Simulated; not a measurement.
# CdGa2Se4 (I-4): the LDA gap against the wavefunction cutoff

Aim: see how gap, energy and time of CdGa2Se4 (I-4) follow the wavefunction cutoff.

Calculated with an electronic-structure code; DFT, LDA, plane waves, PAW; PAW set soft_1.

Most raw output is cut from this account.

## Step 1: The structure

Symmetry: I-4, No. 82, tetragonal system. The conventional cell has a = 5.743 Å, b = 5.743 Å, c = 10.730 Å, α = 90.00°, β = 90.00°, γ = 90.00°. Cd has 4 Se at 2.62 Å nearest. Ga has 4 Se at 2.41 Å nearest. Nearest to Ga lie 4 Se at 2.41 Å. Nearest to Se lie 2 Ga at 2.41 Å and 1 Cd at 2.62 Å. Farther neighbours and most contacts between anions are not listed.

Geometry: measured cell, ions relaxed with LDA. The runs that relaxed it are not among those shown.

## Step 2: Wavefunction cutoff: 190 eV

The input, input.yaml:

```yaml
crystal:
  lattice:
    - [-2.8715, 2.8715, 5.365]
    - [2.8715, -2.8715, 5.365]
    - [2.8715, 2.8715, -5.365]
  atoms:
    - { symbol: Cd, position: [0.0, 0.0, 0.0] }
    - { symbol: Ga, position: [0.75, 0.25, 0.5] }
    - { symbol: Ga, position: [0.5, 0.5, 0.0] }
    - { symbol: Se, position: [0.3968223947, 0.4127217185, 0.5321185267] }
    - { symbol: Se, position: [0.5872782815, 0.1193968083, -0.0158993237] }
    - { symbol: Se, position: [0.8806031917, 0.864703868, 0.4678814733] }
    - { symbol: Se, position: [0.135296132, 0.6031776053, 1.0158993237] }
kpoints:
  mp_grid: { grid: [6, 6, 6] }
  band_path:
    path:
      - [0.0, 0.0, 0.0]
      - [0.0, 0.0, 0.5]
      - [0.25, 0.25, 0.25]
      - [0.0, 0.5, 0.0]
      - [0.5, 0.5, -0.5]
      - [0.32161734, 0.67838266, -0.32161734]
      - [-0.32161734, 0.32161734, 0.32161734]
      - [-0.14323468, 0.14323468, 0.5]
    npoints: 1
hamiltonian:
  xc: lda
  pseudopotentials: { kind: paw, paw: { folder: soft_1 }, xc_functional: pbe }
scf:
  occupations: { method: fermi_dirac, width: 0.02 }
  n_extra_bands: 6
  max_iter: 80
output:
  eigenvalues: true
  forces: true
  stress: true
  write_density: true
  write_potential: true
  elf: true
  volumetric_format: npy
basis:
  ecutwfc: 190.0
```

On the command line:

```sh
dft run input.yaml --threads 2 --pin off --max-ram 92160MiB --backend cuda --events-out ev --progress --plain --runs-dir out --devices 1 --max-vram 13GiB
```

Run time: 5.6 s. Hardware: 1 × NVIDIA H100 80GB HBM3 (shared by 6 runs) with 2 threads of AMD EPYC 7R13 (Zen 3), shared host; peak memory 0.98 GiB; 8.4 s of CPU time.

This step gave:

```yaml
pressure: -3.104 GPa
gap: 1.263 eV
valence_top_at: Γ
conduction_bottom_at: Γ
least_direct_gap: 1.263 eV
```

The gap is direct, at Γ.

## Step 3: Wavefunction cutoff: 290 eV

Changes to input.yaml since step 2:

```diff
@@ -30,3 +30,3 @@
 scf:
-  occupations: { method: fermi_dirac, width: 0.02 }
+  occupations: { method: fixed }
   n_extra_bands: 6
@@ -37,7 +37,3 @@
   stress: true
-  write_density: true
-  write_potential: true
-  elf: true
-  volumetric_format: npy
 basis:
-  ecutwfc: 190.0
+  ecutwfc: 290.0
```

The job ended after 9.4 s (1 × NVIDIA H100 80GB HBM3 (shared by 6 runs) with 2 threads; peak memory 0.96 GiB).

This step gave:

- pressure: -1.517 GPa
- gap: 1.289 eV
- valence top at: Γ
- conduction bottom at: Γ
- least direct gap: 1.289 eV

The gap is 1.289 eV, +0.026 eV from the run before at this level.

## Step 4: Wavefunction cutoff: 420 eV (the default)

input.yaml, the sections that differ from step 3:

```yaml
kpoints:
  mp_grid: { grid: [6, 6, 6] }
  band_path:
    path:
      - [[0.0, 0.0, 0.0], [0.0, 0.0, 0.5], [0.25, 0.25, 0.25], [0.0, 0.5, 0.0], [0.0, 0.0, 0.0], [0.5, 0.5, -0.5], [0.32161734, 0.67838266, -0.32161734]]
      - [[-0.32161734, 0.32161734, 0.32161734], [0.0, 0.0, 0.0]]
      - [[0.0, 0.0, 0.5], [-0.14323468, 0.14323468, 0.5]]
      - [[0.5, 0.5, -0.14323468], [0.5, 0.5, -0.5]]
    npoints: 10
scf:
  occupations: { method: fermi_dirac, width: 0.02 }
  n_extra_bands: 6
output:
  eigenvalues: true
  forces: true
  stress: true
  write_density: true
  write_potential: true
  elf: true
  volumetric_format: npy
# crystal, hamiltonian: as in step 3
# basis: removed
```

Wall time 13 s (1 × NVIDIA H100 80GB HBM3 (shared by 6 runs) with 2 threads); peak memory 1.1 GiB; 14 s of CPU time.

Numbers from this step:

```
pressure             : -1.503 GPa
gap                  : 1.287 eV
valence top at       : Γ
conduction bottom at : Γ
least direct gap     : 1.287 eV
```

The gap is 1.287 eV, −0.002 eV from the run before at this level.

## Step 5: Wavefunction cutoff: 630 eV

input.yaml, the sections that differ from step 4:

```yaml
kpoints:
  mp_grid: { grid: [6, 6, 6] }
  band_path:
    path:
      - [0.0, 0.0, 0.0]
      - [0.0, 0.0, 0.5]
      - [0.25, 0.25, 0.25]
      - [0.0, 0.5, 0.0]
      - [0.5, 0.5, -0.5]
      - [0.32161734, 0.67838266, -0.32161734]
      - [-0.32161734, 0.32161734, 0.32161734]
      - [-0.14323468, 0.14323468, 0.5]
    npoints: 1
scf:
  occupations: { method: fixed }
  n_extra_bands: 6
  max_iter: 80
output:
  eigenvalues: true
  forces: true
  stress: true
basis:
  ecutwfc: 630.0
# crystal, hamiltonian: as in step 4
```

Elapsed: 22 s, on 1 × NVIDIA H100 80GB HBM3 (shared by 6 runs) with 2 threads; peak memory 1 GiB.

Numbers from this step:

- pressure: -1.505 GPa
- gap: 1.287 eV
- valence top at: Γ
- conduction bottom at: Γ
- least direct gap: 1.287 eV

The gap is 1.287 eV, as in the run before at this level.

## Step 6: The series

Differences are against the last row; a negative gap means that bands overlap, and a run with a band path holds that path's time. Times are wall times on 1 × NVIDIA H100 80GB HBM3 (shared by 6 runs) with 2 threads of AMD EPYC 7R13 (Zen 3), shared host, good to a factor of about two.

```
wavefunction cutoff  gap (eV)  direct gap (eV)  gap error (eV)  energy error (meV/atom)  irreducible k   time
             190 eV     1.263            1.263          −0.024                  +6928.0             36  5.6 s
             290 eV     1.289            1.289          +0.002                    +88.7             36  9.4 s
             420 eV     1.287            1.287          +0.000                     +0.9             36   13 s
             630 eV     1.287            1.287          +0.000                     +0.0             36   22 s
```

## Step 7: Summary of results

```
190 eV : 1.263 eV
290 eV : 1.289 eV
420 eV : 1.287 eV
630 eV : 1.287 eV
```

The gap holds to 0.02 eV from 290 eV on. At 190 eV the gap is off by −0.024 eV and the energy by +6928 meV/atom.

[Paths, hosts, dates, memory and timing lines, banners, echoed tables and standing remarks are left out of the program output.]

[Logs are printed without paths, hosts, clocks, repeated set-up lines and the standing remarks that a program may print on its own settings, such as how far it seeks lower states.]

[Runs of the session that timed out or met a known fault of the program may be left out.]

[Cells called generated may have been cut or substituted from an entry of the Crystallography Open Database or the Materials Project.]

[Hosts, paths, dates, database ids (printed as entryN), source tags and the programs' standing remarks are cut or masked in the printed files.]
